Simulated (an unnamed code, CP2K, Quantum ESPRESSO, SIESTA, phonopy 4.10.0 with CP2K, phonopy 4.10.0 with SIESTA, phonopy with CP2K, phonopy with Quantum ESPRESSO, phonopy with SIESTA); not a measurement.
# SiS2 (I-42d): modes at Γ in several programs, part 2 of 2

Aim: the zone-centre modes of SiS2 (I-42d) from the forces on displaced atoms, in more than one program.

unnamed code; DFT LDA, scalar-relativistic, plane waves, PAW (first level; the others are named where they enter).

So far, highest optical zone-centre mode (no LO-TO term) (cm⁻¹): step 5 (linear response in the unnamed code, LDA) 548; step 8 (force constants by phonopy, Quantum ESPRESSO LDA) 547; step 12 (force constants by phonopy, CP2K LDA DZVP-MOLOPT-SR-GTH) 553.

## Step 13: Side by side: unnamed-code LDA and CP2K LDA DZVP-MOLOPT-SR-GTH 800

Modes are paired by rank here, not by symmetry.

Worked out from the results:

```yaml
root_mean_square_difference: 5.83 cm⁻¹
largest_difference: 9.55 cm⁻¹
```

The 12 of 15 modes that differ most. Frequencies side by side:

```tsv
q (reciprocal lattice)	mode	unnamed-code LDA (cm⁻¹)	CP2K LDA DZVP-MOLOPT-SR-GTH 800 (cm⁻¹)
0 0 0	4	118.8	123.6
0 0 0	6	168.9	175.8
0 0 0	7	200.2	205.6
0 0 0	8	227.3	235.2
0 0 0	9	227.3	235.2
0 0 0	10	274.9	284.4
0 0 0	13	459.1	464.2
0 0 0	14	486.2	491.4
0 0 0	15	495.2	500.3
0 0 0	16	495.2	500.3
0 0 0	17	547.7	553
0 0 0	18	547.7	553
```

The largest difference on the solved modes is 9.6 cm⁻¹, 1.7 % of the first level's highest frequency, between 275 and 284 cm⁻¹ as paired by rank.

## Step 14: Atoms to rest in the given cell, SIESTA LDA SZP

The cell is kept, and the atoms are brought to rest at this level, so that the force constants belong to its own geometry. Strictly confined atomic orbitals (SZP) keep the basis small; forces then carry an error of the basis and a ripple from the real-space grid.

This step: DFT LDA, numerical atomic orbitals (SZP), PseudoDojo norm-conserving pseudopotentials converted to PSML (SIESTA 5.4.2).

Contents of relax.py:

```python
import os
import numpy as np
from ase.io import read, write
from ase.units import Rydberg
from ase.calculators.siesta import Siesta
from ase.calculators.siesta.parameters import Species
from ase.constraints import FixSymmetry
from ase.optimize import BFGS

def calculator(label):
    return Siesta(label='siesta', directory=label, command='mpirun -n 4 siesta < PREFIX.fdf > PREFIX.out', xc='PW92', basis_set='SZP',
                  energy_shift=0.002 * Rydberg, mesh_cutoff=800 * Rydberg, spin='non-polarized', pseudo_path=os.path.abspath('pseudo'), symlink_pseudos=True,
                  species=[Species(symbol=e, basis_set='SZP', pseudopotential=e + '.psml') for e in ['Si', 'S']],
                  fdf_arguments={'kgrid.MonkhorstPack': ['6 0 0 0.0', '0 6 0 0.0', '0 0 6 0.0'], 'SCF.DM.Tolerance': 1e-6, 'MaxSCFIterations': 200, 'SCF.MustConverge': True,
                                 'ElectronicTemperature': '0.01 eV', 'SCF.Mixer.Weight': 0.2, 'SCF.Mixer.History': 8, 'Diag.ParallelOverK': True,
                                 'Grid.CellSampling': ['0.5 0.5 0.0', '0.5 0.0 0.5', '0.0 0.5 0.5']})

atoms = read('POSCAR')
atoms.set_constraint(FixSymmetry(atoms, symprec=1e-3))
atoms.calc = calculator('relax')
opt = BFGS(atoms, trajectory='relax.traj')
if not opt.run(fmax=0.002, steps=80):
    raise RuntimeError('relaxation not converged')
print('cell', atoms.cell.cellpar().round(4), 'volume per atom', round(atoms.get_volume() / len(atoms), 4))
```

Contents of POSCAR:

```
Si S 
 1.0000000000000000
    -2.6856693278212829    2.6856693278212829    4.3090629608619215
     2.6856693278212829   -2.6856693278212829    4.3090629608619215
     2.6856693278212829    2.6856693278212829   -4.3090629608619215
 Si  S  
   2   4
Direct
  0.0000000000000000 -0.0000000000000000  0.0000000000000000
  0.7500000000000001  0.2500000000000001  0.5000000000000001
  0.3750000000000000  0.3580882242091274  0.4830882242091274
  0.6419117757908727  0.1249999999999999  0.0169117757908725
  0.8749999999999999  0.8919117757908723  0.5169117757908724
  0.1080882242091273  0.6249999999999999  0.9830882242091274
```

Launch:

```console
python relax.py
```

Step by step:

```tsv
step	energy less that of the first step (eV)	largest force (eV/Å)
1	0.0000	1.4664
2	-0.1111	1.1851
3	-0.3281	0.0641
4	-0.3288	0.0037
5	-0.3288	0.0000
```

The atoms that moved most (Å):

```tsv
atom	dx	dy	dz	length
S3	0.115	0.000	0.000	0.115
S4	0.000	-0.115	0.000	0.115
S5	-0.115	0.000	0.000	0.115
S6	0.000	0.115	0.000	0.115
```

Final coordinates:

```
Si S
1.0
    -2.68567    2.68567    4.30906
     2.68567   -2.68567    4.30906
     2.68567    2.68567   -4.30906
Si S
2 4
Direct
  0.00000 0.00000 0.00000
  0.75000 0.25000 0.50000
  0.37500 0.37942 0.50442
  0.62058 0.12500 0.99558
  0.87500 0.87058 0.49558
  0.12942 0.62500 0.00442
```

The free energy falls by 54.8 meV an atom, and the optimiser's largest gradient ends at 1.1e-5 eV/Å.

## Step 15: Forces on displaced atoms, SIESTA LDA SZP

Contents of forces.py:

```python
import os
import numpy as np
from ase.io import read, write
from ase.units import Rydberg
from ase.calculators.siesta import Siesta
from ase.calculators.siesta.parameters import Species
from glob import glob

def calculator(label):
    return Siesta(label='siesta', directory=label, command='mpirun -n 4 siesta < PREFIX.fdf > PREFIX.out', xc='PW92', basis_set='SZP',
                  energy_shift=0.002 * Rydberg, mesh_cutoff=800 * Rydberg, spin='non-polarized', pseudo_path=os.path.abspath('pseudo'), symlink_pseudos=True,
                  species=[Species(symbol=e, basis_set='SZP', pseudopotential=e + '.psml') for e in ['Si', 'S']],
                  fdf_arguments={'kgrid.MonkhorstPack': ['6 0 0 0.0', '0 6 0 0.0', '0 0 6 0.0'], 'SCF.DM.Tolerance': 1e-6, 'MaxSCFIterations': 200, 'SCF.MustConverge': True,
                                 'ElectronicTemperature': '0.01 eV', 'SCF.Mixer.Weight': 0.2, 'SCF.Mixer.History': 8, 'Diag.ParallelOverK': True,
                                 'Grid.CellSampling': ['0.5 0.5 0.0', '0.5 0.0 0.5', '0.0 0.5 0.5']})

forces = []
for name in sorted(glob('POSCAR-*')):
    atoms = read(name, format='vasp')
    atoms.calc = calculator(name.replace('POSCAR', 'disp'))
    forces.append(atoms.get_forces())
    print(name, 'energy', round(atoms.get_potential_energy(), 6), 'eV  largest force', round(float(abs(forces[-1]).max()), 5), 'eV/A', flush=True)
np.save('forces.npy', np.array(forces))
```

Contents of POSCAR:

```
Si S 
 1.0000000000000000
    -2.6856692999999998    2.6856692999999998    4.3090630000000001
     2.6856692999999998   -2.6856693000000003    4.3090630000000001
     2.6856692999999998    2.6856693000000003   -4.3090630000000001
 Si  S  
   2   4
Direct
  0.0000000000000000 -0.0000000000000000  0.0000000000000000
  0.7499999999999999  0.2500000000000001  0.5000000000000000
  0.3749999999999998  0.3794159000000001  0.5044159000000000
  0.6205841000000000  0.1250000000000000 -0.0044159000000000
  0.8749999999999998  0.8705841000000002  0.4955841000000000
  0.1294159000000001  0.6249999999999999  1.0044158999999997
```

Contents of displace.py:

```python
import phonopy
from phonopy.interface.calculator import read_crystal_structure, write_supercells_with_displacements

cell, info = read_crystal_structure('POSCAR', interface_mode='vasp')
ph = phonopy.Phonopy(cell, supercell_matrix=[1, 1, 1], primitive_matrix='P')
ph.generate_displacements(distance=0.01)
write_supercells_with_displacements('vasp', ph.supercell, ph.supercells_with_displacements)
ph.save('phonopy_disp.yaml')
print(len(ph.supercells_with_displacements), 'displaced supercells of', len(ph.supercell), 'atoms')
```

Launch:

```console
python displace.py
python forces.py
```

Numbers from this step:

```
net force left over, by displaced cell : 3.00e-5, 3.00e-5, 4.00e-5, 5.00e-5, 4.00e-5, 7.00e-5 eV/Å
```

The largest force components lie between 0.063 and 0.10 eV/Å.

## Step 16: Force constants by phonopy, SIESTA LDA SZP

Contents of phonons.py:

```python
import numpy as np
import phonopy

ph = phonopy.load('phonopy_disp.yaml', produce_fc=False, is_nac=False)
f = np.load('forces.npy')
ph.forces = f - f.mean(axis=1, keepdims=True)
ph.produce_force_constants()
ph.symmetrize_force_constants()
ph.run_qpoints([[0, 0, 0]])
print('THz', np.round(ph.qpoints.frequencies[0], 3))
ph.set_irreps([0, 0, 0], degeneracy_tolerance=0.05)
ph.show_irreps()
```

Launch:

```console
python phonons.py
```

Worked out from the results:

```
highest optical zone-centre mode (no LO-TO term) : 548.8 cm⁻¹
lowest optical zone-centre mode                  : 121.4 cm⁻¹
```

No LO-TO term; unit eigenvectors of the mass-weighted matrix. Modes at Γ, with each element's share of the kinetic energy:

```tsv
mode	frequency (cm⁻¹)	Si %	S %
1	0.0	30	70
2	0.0	30	70
3	0.0	30	70
4	121.4	6	94
5	121.4	6	94
6	170.0	0	100
7	184.5	26	74
8	212.0	39	61
9	212.0	39	61
10	272.2	38	62
11	317.9	0	100
12	362.3	0	100
13	430.6	44	56
14	472.1	59	41
15	472.1	59	41
16	476.4	62	38
17	548.8	65	35
18	548.8	65	35
```

The highest optical mode goes from 547.7 cm⁻¹ in the first level to 548.8 cm⁻¹ in the same cell.

## Step 17: Side by side: unnamed-code LDA and SIESTA LDA SZP

Worked out from the results:

```yaml
root_mean_square_difference: 16.76 cm⁻¹
largest_difference: 39.57 cm⁻¹
```

The 12 of 15 modes that differ most. Frequencies side by side:

```tsv
q (reciprocal lattice)	mode	unnamed-code LDA (cm⁻¹)	SIESTA LDA SZP (cm⁻¹)
0 0 0	4	118.8	121.4
0 0 0	5	118.8	121.4
0 0 0	7	200.2	184.5
0 0 0	8	227.3	212
0 0 0	9	227.3	212
0 0 0	10	274.9	272.2
0 0 0	11	320.1	317.9
0 0 0	12	401.9	362.3
0 0 0	13	459.1	430.6
0 0 0	14	486.2	472.1
0 0 0	15	495.2	472.1
0 0 0	16	495.2	476.4
```

The largest difference on the solved modes is 39.6 cm⁻¹, 7.2 % of the first level's highest frequency, between 402 and 362 cm⁻¹ as paired by rank.

## Step 18: Relaxing the atoms, CP2K GFN1-xTB

The cell is kept, and the atoms are brought to rest at this level, so that the force constants belong to its own geometry. Extended tight binding keeps a minimal basis and fitted matrix elements, to save cost against DFT; its parameters were fitted to molecules.

This step: GFN1-xTB tight binding, periodic (CP2K 2026.2).

Contents of relax.py:

```python
import os
import numpy as np
from ase.io import read, write
from ase.calculators.cp2k import CP2K
from ase.constraints import FixSymmetry
from ase.optimize import BFGS

INP = '''&FORCE_EVAL
 &DFT
  &QS
   METHOD xTB
   EPS_DEFAULT 1E-12
   &XTB
    GFN_TYPE 1
    DO_EWALD T
    CHECK_ATOMIC_CHARGES F
   &END
  &END
  &POISSON
   &EWALD
    EWALD_TYPE SPME
    ALPHA 1.0
    GMAX 75
   &END
  &END
  &KPOINTS
   SCHEME MONKHORST-PACK 6 6 6
   GAMMA_CENTERED T
  &END
  &SCF
   EPS_SCF 1E-6
   SCF_GUESS ATOMIC
   ADDED_MOS 12
   &DIAGONALIZATION
   &END
   &MIXING
    METHOD BROYDEN_MIXING
    ALPHA 0.2
    NBUFFER 10
   &END
   &SMEAR
    METHOD FERMI_DIRAC
    ELECTRONIC_TEMPERATURE 300
   &END
  &END
 &END
&END'''

def calculator(label):
    return CP2K(command='mpirun -n 4 cp2k.psmp -s', label=label, xc=None, basis_set=None, basis_set_file=None, potential_file=None,
                pseudo_potential=None, cutoff=None, max_scf=200, poisson_solver=None, stress_tensor=False, print_level='MEDIUM', inp=INP)

atoms = read('POSCAR')
atoms.set_constraint(FixSymmetry(atoms, symprec=1e-3))
atoms.calc = calculator('relax')
opt = BFGS(atoms, trajectory='relax.traj')
if not opt.run(fmax=0.002, steps=80):
    raise RuntimeError('relaxation not converged')
print('cell', atoms.cell.cellpar().round(4), 'volume per atom', round(atoms.get_volume() / len(atoms), 4))
```

Contents of POSCAR:

```
Si S 
 1.0000000000000000
    -2.6856693278212829    2.6856693278212829    4.3090629608619215
     2.6856693278212829   -2.6856693278212829    4.3090629608619215
     2.6856693278212829    2.6856693278212829   -4.3090629608619215
 Si  S  
   2   4
Direct
  0.0000000000000000 -0.0000000000000000  0.0000000000000000
  0.7500000000000001  0.2500000000000001  0.5000000000000001
  0.3750000000000000  0.3580882242091274  0.4830882242091274
  0.6419117757908727  0.1249999999999999  0.0169117757908725
  0.8749999999999999  0.8919117757908723  0.5169117757908724
  0.1080882242091273  0.6249999999999999  0.9830882242091274
```

Launch:

```console
python relax.py
```

The steps of the relaxation:

```tsv
step	energy less that of the first step (eV)	largest force (eV/Å)
1	0.0000	0.3258
2	-0.0055	0.2670
3	-0.0167	0.0049
4	-0.0167	0.0001
```

The atoms that moved most (Å):

```tsv
atom	dx	dy	dz	length
S6	0.000	-0.025	0.000	0.025
S5	0.025	0.000	0.000	0.025
S4	0.000	0.025	0.000	0.025
S3	-0.025	0.000	0.000	0.025
```

The relaxed structure:

```xyz
6
Lattice="-2.6857 2.6857 4.3091 2.6857 -2.6857 4.3091 2.6857 2.6857 -4.3091" Properties=species:S:1:pos:R:3 pbc="T T T"
Si    0.0000    0.0000    0.0000
Si    0.0000    2.6857    2.1545
S     1.2266    1.3428    1.0773
S    -1.3428    1.4591    3.2318
S     1.4591    1.3428    5.3863
S     4.0285    1.2266   -1.0773
```

The free energy falls by 2.8 meV an atom, and the optimiser's largest gradient ends at 6.6e-5 eV/Å.

## Step 19: Forces on displaced atoms, CP2K GFN1-xTB

Contents of forces.py:

```python
import os
import numpy as np
from ase.io import read, write
from ase.calculators.cp2k import CP2K
from glob import glob

INP = '''&FORCE_EVAL
 &DFT
  &QS
   METHOD xTB
   EPS_DEFAULT 1E-12
   &XTB
    GFN_TYPE 1
    DO_EWALD T
    CHECK_ATOMIC_CHARGES F
   &END
  &END
  &POISSON
   &EWALD
    EWALD_TYPE SPME
    ALPHA 1.0
    GMAX 75
   &END
  &END
  &KPOINTS
   SCHEME MONKHORST-PACK 6 6 6
   GAMMA_CENTERED T
  &END
  &SCF
   EPS_SCF 1E-6
   SCF_GUESS ATOMIC
   ADDED_MOS 12
   &DIAGONALIZATION
   &END
   &MIXING
    METHOD BROYDEN_MIXING
    ALPHA 0.2
    NBUFFER 10
   &END
   &SMEAR
    METHOD FERMI_DIRAC
    ELECTRONIC_TEMPERATURE 300
   &END
  &END
 &END
&END'''

def calculator(label):
    return CP2K(command='mpirun -n 4 cp2k.psmp -s', label=label, xc=None, basis_set=None, basis_set_file=None, potential_file=None,
                pseudo_potential=None, cutoff=None, max_scf=200, poisson_solver=None, stress_tensor=False, print_level='MEDIUM', inp=INP)

forces = []
for name in sorted(glob('POSCAR-*')):
    atoms = read(name, format='vasp')
    atoms.calc = calculator(name.replace('POSCAR', 'disp'))
    forces.append(atoms.get_forces())
    print(name, 'energy', round(atoms.get_potential_energy(), 6), 'eV  largest force', round(float(abs(forces[-1]).max()), 5), 'eV/A', flush=True)
    atoms.calc.close()
np.save('forces.npy', np.array(forces))
```

Contents of POSCAR:

```
Si S 
 1.0000000000000000
    -2.6856692999999998    2.6856692999999998    4.3090630000000001
     2.6856692999999998   -2.6856693000000003    4.3090630000000001
     2.6856692999999998    2.6856693000000003   -4.3090630000000001
 Si  S  
   2   4
Direct
  0.0000000000000000 -0.0000000000000000  0.0000000000000000
  0.7499999999999999  0.2500000000000001  0.5000000000000000
  0.3749999999999999  0.3533562000000001  0.4783562000000000
  0.6466438000000000  0.1250000000000000  0.0216438000000000
  0.8749999999999996  0.8966438000000002  0.5216438000000000
  0.1033561999999997  0.6250000000000001  0.9783562000000000
```

Changes to displace.py since step 15:

```diff
@@ -5,3 +5,3 @@
 ph = phonopy.Phonopy(cell, supercell_matrix=[1, 1, 1], primitive_matrix='P')
-ph.generate_displacements(distance=0.01)
+ph.generate_displacements(distance=0.03)
 write_supercells_with_displacements('vasp', ph.supercell, ph.supercells_with_displacements)
```

Launch:

```console
python displace.py
python forces.py
```

Numbers from this step:

```yaml
net_force_left_over_by_displaced_cell: 0, 0, 0, 0, 0, 0 eV/Å
```

The largest force components lie between 0.20 and 0.43 eV/Å.

## Step 20: Force constants by phonopy, CP2K GFN1-xTB

phonons.py is that of step 16.

Launch:

```console
python phonons.py
```

Numbers from this step:

| Item | Value |
| --- | --- |
| highest optical zone-centre mode (no LO-TO term) | 599.3 cm⁻¹ |
| lowest optical zone-centre mode | 127.2 cm⁻¹ |

No LO-TO term; unit eigenvectors of the mass-weighted matrix. Modes at Γ, with each element's share of the kinetic energy:

```tsv
mode	frequency (cm⁻¹)	Si %	S %
1	0.0	30	70
2	0.0	30	70
3	0.0	30	70
4	127.2	4	96
5	127.2	4	96
6	164.8	0	100
7	202.2	29	71
8	237.1	42	58
9	237.1	42	58
10	238.7	36	64
11	333.1	0	100
12	480.8	0	100
13	506.4	41	59
14	536.0	64	36
15	551.2	54	46
16	551.2	54	46
17	599.3	69	31
18	599.3	69	31
```

The highest optical mode goes from 548 cm⁻¹ in the first level to 599 cm⁻¹ in the same cell, which was relaxed with LDA and not with GFN1-xTB.

## Step 21: The two compared: unnamed-code LDA and CP2K GFN1-xTB

Numbers from this step:

* root-mean-square difference: 40.32 cm⁻¹
* largest difference: 78.96 cm⁻¹

The 12 of 15 modes that differ most. Frequencies side by side:

```tsv
q (reciprocal lattice)	mode	unnamed-code LDA (cm⁻¹)	CP2K GFN1-xTB (cm⁻¹)
0 0 0	4	118.8	127.2
0 0 0	8	227.3	237.1
0 0 0	9	227.3	237.1
0 0 0	10	274.9	238.7
0 0 0	11	320.1	333.1
0 0 0	12	401.9	480.8
0 0 0	13	459.1	506.4
0 0 0	14	486.2	536
0 0 0	15	495.2	551.1
0 0 0	16	495.2	551.1
0 0 0	17	547.7	599.3
0 0 0	18	547.7	599.3
```

The largest difference on the solved modes is 79.0 cm⁻¹, 14 % of the first level's highest frequency, between 402 and 481 cm⁻¹ as paired by rank.

## Step 22: All levels side by side

Results are set side by side.

Optical modes at the zone centre, no LO-TO term. Levels:

```tsv
level	volume (Å³/atom)	highest (cm⁻¹)	median (cm⁻¹)	lowest optical (cm⁻¹)	imaginary modes	CPU time (s)
unnamed-code LDA	20.72	547.7	320.1	118.8	0	244.3
Quantum ESPRESSO LDA PseudoDojo 42	20.72	546.9	319.2	119.1	0	-
CP2K LDA DZVP-MOLOPT-SR-GTH 800	20.72	553	322.6	123.6	0	-
SIESTA LDA SZP	20.72	548.8	317.9	121.4	0	-
CP2K GFN1-xTB	20.72	599.3	333.1	127.2	0	-
```

The highest mode spans 546.9 to 599.3 cm⁻¹ over the rows.

## Step 23: Results

| Property | Result |
| --- | --- |
| space group after relaxation | I-42d |
| volume per atom | 20.7 Å³ |
| gap on the k-mesh | 2.62 eV |
| highest and lowest optical mode, unnamed-code LDA | 548 and 119 cm⁻¹ |
| highest and lowest optical mode, Quantum ESPRESSO LDA PseudoDojo 42 | 547 and 119 cm⁻¹ |
| highest and lowest optical mode, CP2K LDA DZVP-MOLOPT-SR-GTH 800 | 553 and 124 cm⁻¹ |
| highest and lowest optical mode, SIESTA LDA SZP | 549 and 121 cm⁻¹ |
| highest and lowest optical mode, CP2K GFN1-xTB | 599 and 127 cm⁻¹ |
| highest optical zone-centre mode (no LO-TO term) (first level) | 547.7 cm⁻¹ |

What this shows: With unnamed-code LDA the optical modes of SiS2 at the zone centre run from 119 to 548 cm⁻¹, so it is stable at Γ. Without the LO-TO term the highest polar mode is the transverse one. In the first level's cell, Quantum ESPRESSO LDA PseudoDojo 42 misses unnamed-code LDA by 0.11 %, and CP2K GFN1-xTB, the farthest, misses it by 7.4 % of its highest frequency (root mean square). Of the further levels Quantum ESPRESSO LDA PseudoDojo 42 and CP2K LDA DZVP-MOLOPT-SR-GTH 800 stand closest, 1.0 % apart by the same measure. Where modes are paired by rank, a crossing of modes can hide larger changes than these shares show. No row of the table has an imaginary mode at the zone centre; other wavevectors were not solved. No LO-TO term was added to the displaced-cell results, so polar modes near Γ lack their splitting. Fitted and semiempirical models are trusted only near the systems that they were fitted to. These are harmonic frequencies at zero temperature: anharmonic shifts and linewidths and thermal expansion are left out.

[Host names and launcher messages were left out of these logs when they were recorded.]

[Logs are printed without paths, hosts, clocks, repeated set-up lines and the standing remarks that a program may print on its own settings, such as how far it seeks lower states.]

[Hosts, paths, dates, database ids (printed as entryN), source tags and the programs' standing remarks are cut or masked in the printed files.]

[This study's Quantum ESPRESSO runs used version 7.5.]
